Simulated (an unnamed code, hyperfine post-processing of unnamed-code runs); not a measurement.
# From spin density to shift: 7Li in LiFePO4

A spin-polarised calculation (DFT, PBEsol+U, plane-wave PAW, default files (PAW set soft_2), collinear spin, scalar-relativistic; the unnamed code) with all Fe moments parallel (S = 2 each) puts a spin density ρ↑ − ρ↓ of 0.001373 e/Å³, counted along the moments, at one Li nucleus (6 Fe through links of 95 to 97° (4), 111° (2) and 122° (2)). Take g = 2, spin-only moments and Θ = 0 K (a pure Curie law); γ/2π of 7Li is 16.5483 MHz/T.

**Task.** Find the contact field, the hyperfine constant and the contact shift at 298 K and 380 K, supposing that the crystal is a paramagnet with these local moments at both.

1. A spin density ρ_s carries a moment density μB ρ_s, and the contact field is B_c = (2μ₀/3) μB ρ_s. For 1 e/Å³ that is 7.769 T, so B_c = 0.01067 T.

2. With H = A S·I summed over the ions, A = γB_c/(2πS) = 16.5483 × 0.01067 / 2 = 0.0883 MHz.

3. In a field B0 the paramagnet reaches only a fraction of saturation, M/M_sat = g μB (S + 1) B0 / [3 k_B (T − Θ)]. At 298 K this is 4.5081e-03 per tesla, or 2.12 % at 4.7 T.

4. The shift is that fraction of B_c over B0, so B0 drops out: δ = 0.01067 × 4.5081e-03 × 10⁶ = 48 ppm at 298 K.

5. At 380 K it scales by (298 − Θ)/(380 − Θ) = 0.784, to 38 ppm.

6. The sign says that the spin at the nucleus is parallel to the Fe moments, as where half-filled orbitals delocalise onto the site. Over this level and the 1 other of the session's ladder with the same moment and an open gap (any hybrids aside), the field runs from 0.00766 to 0.0107 T. Spin flips in this cell gave a rough Θ of -96 K, not relied on, which would scale the first shift by 0.76. Orbital and pseudocontact parts are not included.

Cost of the run (unnamed code, SCF and fields at the nuclei, PBEsol+U, spin-polarised, LiFePO4, 28 atoms, k-mesh 3×4×5, cutoff 420 eV): 44 s of wall time on 8 threads of Intel Xeon at 2.80GHz (Skylake/Cascade Lake), shared host.

[Hosts, paths, dates, database ids (printed as entryN), source tags and the programs' standing remarks are cut or masked in the printed files.]
